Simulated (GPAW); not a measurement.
# How little is enough? Convergence of the optics of MgI2

Numerical settings are varied one series at a time, to find where the response of MgI2 stops changing and what that costs.

Calculated with GPAW 26.7.0; DFT, PBE, plane-wave PAW (GPAW data sets), scalar-relativistic, RPA, optical limit.

Most raw output is cut from this account.

The database entry behind the starting cell has ideal inner coordinates that were not refined, so it need not match the best structure at ambient conditions.

## 1. Set-up

Symmetry: P-3m1, No. 164, trigonal system. Conventional cell: a = 4.140 Å, b = 4.140 Å, c = 6.880 Å, α = 90.00°, β = 90.00°, γ = 120.00°. Nearest to I lie 3 Mg at 2.94 Å. Mg has 6 I at 2.94 Å nearest. Farther neighbours and most contacts between anions are not listed.

Structure file:

```
I Mg
1.0
     4.14000    0.00000    0.00000
    -2.07000    3.58535    0.00000
     0.00000    0.00000    6.88000
I Mg
2 1
Direct
  0.66667 0.33333 0.75000
  0.33333 0.66667 0.25000
  0.00000 0.00000 0.00000
```

## 2. Ground state

First the ground state: is it a metal or has it a gap?

File gs.py:

```python
from ase import Atoms
from ase.dft.bandgap import bandgap
from gpaw import GPAW, PW, FermiDirac

atoms = Atoms(['I', 'I', 'Mg'],
              cell=[[4.140000000019, 0.000000000000, 0.000000000000],
                    [-2.070000000009, 3.585345171684, 0.000000000000],
                    [0.000000000000, 0.000000000000, 6.880000000000]],
              scaled_positions=[[0.666666666667, 0.333333333333, 0.750000000000],
                                [0.333333333333, 0.666666666667, 0.250000000000],
                                [0.000000000000, 0.000000000000, 0.000000000000]],
              pbc=[True, True, True])
atoms.calc = GPAW(mode=PW(500), xc='PBE', kpts={'size': (6, 6, 4), 'gamma': True},
                  occupations=FermiDirac(0.05), maxiter=150, txt='gs.txt')
print('energy (eV)', atoms.get_potential_energy())
print('Fermi level (eV)', atoms.calc.get_fermi_level())
print('valence electrons', atoms.calc.get_number_of_electrons())
print('gap (eV)', bandgap(atoms.calc, output=None)[0])
print('direct gap (eV)', bandgap(atoms.calc, direct=True, output=None)[0])
atoms.calc.write('gs.gpw')
```

Run with:

```bash
OMP_NUM_THREADS=1 python gs.py
```

It took 15 s on 1 thread of Intel Xeon Platinum 8559C (Emerald Rapids), shared host; peak memory 0.18 GiB.

There is a gap, 3.51 eV on this mesh (points off the mesh can give less), so no carriers' term is needed.

## 3. Bands for the response

The response needs many more empty bands than the density does.

File nscf.py:

```python
from ase.dft.bandgap import bandgap
from gpaw import GPAW, FermiDirac

calc = GPAW('gs.gpw').fixed_density(kpts={'size': (10, 10, 5), 'gamma': True}, nbands=96, convergence={'bands': 90},
                                    occupations=FermiDirac(0.001), txt='nscf.txt')
print('gap (eV)', bandgap(calc, output=None)[0])
print('direct gap (eV)', bandgap(calc, direct=True, output=None)[0])
print('top band over the Fermi level (eV)', min(calc.get_eigenvalues(kpt=k)[89] for k in range(len(calc.get_ibz_k_points()))) - calc.get_fermi_level())
calc.write('full.gpw', mode='all')
```

Run with:

```bash
OMP_NUM_THREADS=1 python nscf.py
```

It took 6.6 min on 1 thread; peak memory 0.43 GiB.

## 4. Dielectric function, RPA

Transitions between filled and empty bands, summed over the zone, give the optical response, so mesh, band count and broadening shape it.

The induced potential is part of this response.

File df.py:

```python
from gpaw.response.df import DielectricFunction

df = DielectricFunction('full.gpw', frequencies={'type': 'nonlinear', 'domega0': 0.03, 'omega2': 8},
                        ecut=60,
                        eta=0.15,
                        nbands=90,
                        txt='df.txt')
for direction in ['x']:
    df.get_dielectric_function(xc='RPA', direction=direction, filename=f'df_{direction}.csv')
```

Run with:

```bash
OMP_NUM_THREADS=1 python df.py
```

Wall time 51 s (1 thread); peak memory 0.56 GiB.

Values under the direct gap are tails of Lorentzian lines. The Im ε, E ∥ x by photon energy; read off at these points:

```
photon energy (eV)  Im ε, E ∥ x
              0.00            0
              0.50       0.0114
              1.00       0.0238
              1.50       0.0389
              2.00       0.0591
              2.50       0.0895
              3.00        0.145
              3.50        0.337
              4.00         1.02
              4.50         2.45
              5.00         4.72
              5.50         5.69
              6.00         5.78
              6.33         6.56
              6.50         6.09
              7.00         5.51
              7.50         5.28
              8.00         5.19
              8.50         4.26
              9.00         3.03
              9.50         2.39
             10.00         2.17
             10.50         1.88
             11.00         1.77
             11.50         1.44
             12.00         1.32
             12.50         1.17
             13.00        0.839
             13.50        0.776
             14.00        0.708
             14.50        0.570
```

The Im ε, E ∥ x has its highest peak at 6.33 eV. 

## 5. K-mesh of the sum at mesh points

A plain sum over mesh points converges slowly, because sharp features of the joint density of states are sampled at few places.

Changes to df.py since step 4:

```diff
@@ -5,3 +5,3 @@
                         eta=0.15,
-                        nbands=90,
+                        nbands=60,
                         txt='df.txt')
```

Each run of this series follows a band step on its own mesh, and only the first axis is run.

```
k-mesh of the sum at mesh points  electronic dielectric constant ε∞ along x  against the last (%)  curve against the last (%)     time  memory (GiB)
                           4×4×2                                       4.55                 +9.76                        29.2     43 s          0.54
                           5×5×3                                      4.292                 +3.53                        15.2     61 s          0.54
                           7×7×4                                       4.16                 +0.35                         7.8  2.1 min          0.54
                         10×10×5                                      4.145                 +0.00                         0.0  7.4 min          0.56
```

The curve's departure is the area between Im ε of a run and of the last, over the area under the last, as far as both reach. Times are for 1 thread of Intel Xeon Platinum 8559C (Emerald Rapids), shared host, the bands' step included.

The Im ε has structure finer than the step of the table below, so its rows give means over 0.5 eV, whole bins alone (the curve runs from 0 to 15.0 eV). Peaks (eV: height): 4×4×2 3.68: 2.92, 5.66: 9.85, 6.18: 6.95, 6.82: 6.62, 8.27: 4.26, 9.68: 3.40; 7×7×4 6.07: 6.34, 7.73: 6.04; 10×10×5 6.33: 6.57.

The runs together. Table of Im ε by photon energy; means over each step:

```
photon energy (eV)   4×4×2   7×7×4  10×10×5
               0.5  0.0151  0.0116   0.0114
               1.0  0.0321  0.0245   0.0239
               1.5  0.0537  0.0401   0.0391
               2.0  0.0851  0.0614   0.0595
               2.5   0.141  0.0946   0.0905
               3.0   0.300   0.163    0.149
               3.5    1.66   0.488    0.358
               4.0    1.23   0.990     1.00
               4.5    2.75    2.62     2.48
               5.0    7.37    4.89     4.72
               5.5    8.89    5.71     5.75
               6.0    6.53    6.01     5.92
               6.5    5.12    5.18     6.10
               7.0    5.27    5.65     5.65
               7.5    3.96    5.83     5.42
               8.0    3.30    5.71     5.14
               8.5    3.99    3.80     4.16
               9.0    2.70    3.04     2.98
               9.5    3.01    2.19     2.43
              10.0    2.27    2.15     2.15
              10.5    2.23    1.82     1.85
              11.0    1.90    1.69     1.77
              11.5    2.04    1.68     1.47
              12.0    1.85    1.33     1.32
              12.5    1.20    1.10     1.16
              13.0   0.619    1.00    0.873
              13.5   0.500   0.784    0.765
              14.0   0.496   0.621    0.699
              14.5   0.552   0.533    0.588
```

From 7×7×4 on, the result stays within 1 % of the last run, at 28 % of its time. The curve still moves by 8 % between the last two runs.

## 6. Number of bands

Each empty band adds transitions at higher energy and a little to the static response.

Changes to df.py since step 5:

```diff
@@ -5,3 +5,3 @@
                         eta=0.15,
-                        nbands=60,
+                        nbands=18,
                         txt='df.txt')
```

The other runs of the series differ from it in this setting alone.

```
number of bands  electronic dielectric constant ε∞ along x  against the last (%)     time  memory (GiB)
       18 bands                                      3.958                 -4.52  6.8 min          0.51
       24 bands                                      4.104                 -1.00  6.8 min          0.52
       35 bands                                      4.123                 -0.53  6.9 min          0.52
       59 bands                                      4.139                 -0.15  7.2 min          0.56
       90 bands                                      4.145                 +0.00  7.4 min          0.56
```

Times are for 1 thread of Intel Xeon Platinum 8559C (Emerald Rapids), shared host, the bands' step included.

The runs together. Im ε against photon energy; read off at these points:

| photon energy (eV) | 18 bands | 35 bands | 90 bands |
| --- | --- | --- | --- |
| 0.0 | 0 | 0 | 0 |
| 0.1 | 0.00223 | 0.00222 | 0.00224 |
| 0.2 | 0.00447 | 0.00444 | 0.00448 |
| 0.3 | 0.00672 | 0.00669 | 0.00675 |
| 0.4 | 0.00900 | 0.00895 | 0.00904 |
| 0.5 | 0.0113 | 0.0113 | 0.0114 |
| 0.6 | 0.0137 | 0.0136 | 0.0137 |
| 0.7 | 0.0161 | 0.0160 | 0.0161 |
| 0.8 | 0.0186 | 0.0185 | 0.0186 |
| 0.9 | 0.0211 | 0.0210 | 0.0212 |
| 1.0 | 0.0237 | 0.0236 | 0.0238 |
| 1.1 | 0.0265 | 0.0263 | 0.0266 |
| 1.2 | 0.0293 | 0.0292 | 0.0295 |
| 1.3 | 0.0323 | 0.0322 | 0.0325 |
| 1.4 | 0.0354 | 0.0353 | 0.0356 |
| 1.5 | 0.0387 | 0.0386 | 0.0389 |
| 1.6 | 0.0422 | 0.0420 | 0.0424 |
| 1.7 | 0.0459 | 0.0457 | 0.0462 |
| 1.8 | 0.0499 | 0.0497 | 0.0502 |
| 1.9 | 0.0542 | 0.0540 | 0.0545 |
| 2.0 | 0.0588 | 0.0585 | 0.0591 |
| 2.1 | 0.0637 | 0.0635 | 0.0641 |
| 2.2 | 0.0691 | 0.0689 | 0.0695 |
| 2.3 | 0.0751 | 0.0748 | 0.0755 |
| 2.4 | 0.0816 | 0.0814 | 0.0821 |
| 2.5 | 0.0889 | 0.0887 | 0.0895 |
| 2.6 | 0.0971 | 0.0969 | 0.0978 |
| 2.7 | 0.106 | 0.106 | 0.107 |
| 2.8 | 0.117 | 0.117 | 0.118 |
| 2.9 | 0.129 | 0.129 | 0.130 |
| 3.0 | 0.144 | 0.144 | 0.145 |
| 3.1 | 0.162 | 0.162 | 0.163 |
| 3.2 | 0.185 | 0.185 | 0.187 |
| 3.3 | 0.215 | 0.216 | 0.217 |
| 3.4 | 0.261 | 0.261 | 0.263 |
| 3.5 | 0.334 | 0.335 | 0.337 |
| 3.6 | 0.443 | 0.445 | 0.448 |
| 3.7 | 0.516 | 0.519 | 0.522 |
| 3.8 | 0.560 | 0.563 | 0.567 |
| 3.9 | 0.706 | 0.710 | 0.715 |
| 4.0 | 1.01 | 1.02 | 1.02 |

From 35 bands on, the result stays within 1 % of the last run, at 93 % of its time.

## 7. Local-field cutoff

This series holds local fields. The dielectric matrix grows with this cutoff, and its cost grows faster.

File df.py:

```python
from gpaw.response.df import DielectricFunction

df = DielectricFunction('full.gpw', frequencies={'type': 'nonlinear', 'domega0': 0.03, 'omega2': 8},
                        ecut=10,
                        eta=0.15,
                        nbands=90,
                        txt='df.txt')
for direction in ['x']:
    df.get_dielectric_function(xc='RPA', direction=direction, filename=f'df_{direction}.csv')
```

The other runs of the series differ from it in this setting alone.

```csv
local-field cutoff,electronic dielectric constant ε∞ along x,against the last (%),main peak (eV),curve against the last (%),time,memory (GiB)
10 eV,4.963,+20.01,6.33,27.9,7.4 min,0.26
20 eV,4.207,+1.74,6.32,3.9,7.4 min,0.27
40 eV,4.188,+1.27,6.33,2.5,7.4 min,0.3
60 eV,4.145,+0.23,6.35,0.4,7.4 min,0.56
100 eV,4.136,+0.00,6.35,0.0,7.7 min,1.8
150 eV,4.136,+0.00,6.35,0.0,8.4 min,4.3
```

Times are for 1 thread of Intel Xeon Platinum 8559C (Emerald Rapids), shared host, the bands' step included.

The runs together. The Im ε by photon energy; read off at these points:

```csv
photon energy (eV),10 eV,60 eV,150 eV
0.00,0,0,0
0.50,0.0152,0.0114,0.0113
1.00,0.0320,0.0238,0.0237
1.50,0.0523,0.0389,0.0387
2.00,0.0794,0.0591,0.0587
2.50,0.120,0.0895,0.0889
3.00,0.194,0.145,0.144
3.50,0.429,0.337,0.335
4.00,1.29,1.02,1.01
4.50,3.37,2.45,2.42
5.00,6.88,4.72,4.66
5.50,7.69,5.69,5.65
6.00,7.73,5.78,5.75
6.33,9.04,6.56,6.55
6.50,8.37,6.09,6.09
7.00,8.50,5.51,5.52
7.50,7.64,5.28,5.28
8.00,6.27,5.19,5.20
8.50,4.24,4.26,4.27
9.00,3.15,3.03,3.03
9.50,2.57,2.39,2.39
10.00,2.24,2.17,2.17
10.50,1.94,1.88,1.88
11.00,1.64,1.77,1.77
11.50,1.26,1.44,1.44
12.00,1.14,1.32,1.32
12.50,0.977,1.17,1.17
13.00,0.697,0.839,0.839
13.50,0.692,0.776,0.776
14.00,0.682,0.708,0.707
14.50,0.548,0.570,0.569
```

From 60 eV on, the result stays within 1 % of the last run, at 89 % of its time. The whole curve is within 5 % from 20 eV on.

## 8. Summary of results

```yaml
k_mesh_of_the_sum_at_mesh_points: 7×7×4 (4.160, 2.1 min)
number_of_bands: 35 bands (4.123, 6.9 min)
local_field_cutoff: 60 eV (4.145, 7.4 min)
```

Settings that hold the static response within 1 %: local-field cutoff: 60 eV; k-mesh of the sum at mesh points: 7×7×4; number of bands: 35 bands. The static response is most sensitive to the local-field cutoff, where the cheapest run is off by 20.0 %. For the whole curve within 5 %: local-field cutoff: 20 eV. Converging each setting alone doesn't prove that they hold together. Convergence concerns the numerics only. Excitons and phonon-assisted transitions are missing; PBE gaps are as a rule too small, which pulls the onset down and ε∞ up. Spin-orbit coupling is left out although heavy atoms are present. The sum runs over mesh points, so small or evenly spaced maxima can still be ripples of the mesh. The mesh misses the corner K of the hexagonal zone, so gaps read from it can be too wide where band edges lie there.

[Machine, clock and banner lines and Python warnings are left out of the logs.]

[Logs are printed without paths, hosts, clocks, repeated set-up lines and the standing remarks that a program may print on its own settings, such as how far it seeks lower states.]

[Hosts, paths, dates, database ids (printed as entryN), source tags and the programs' standing remarks are cut or masked in the printed files.]
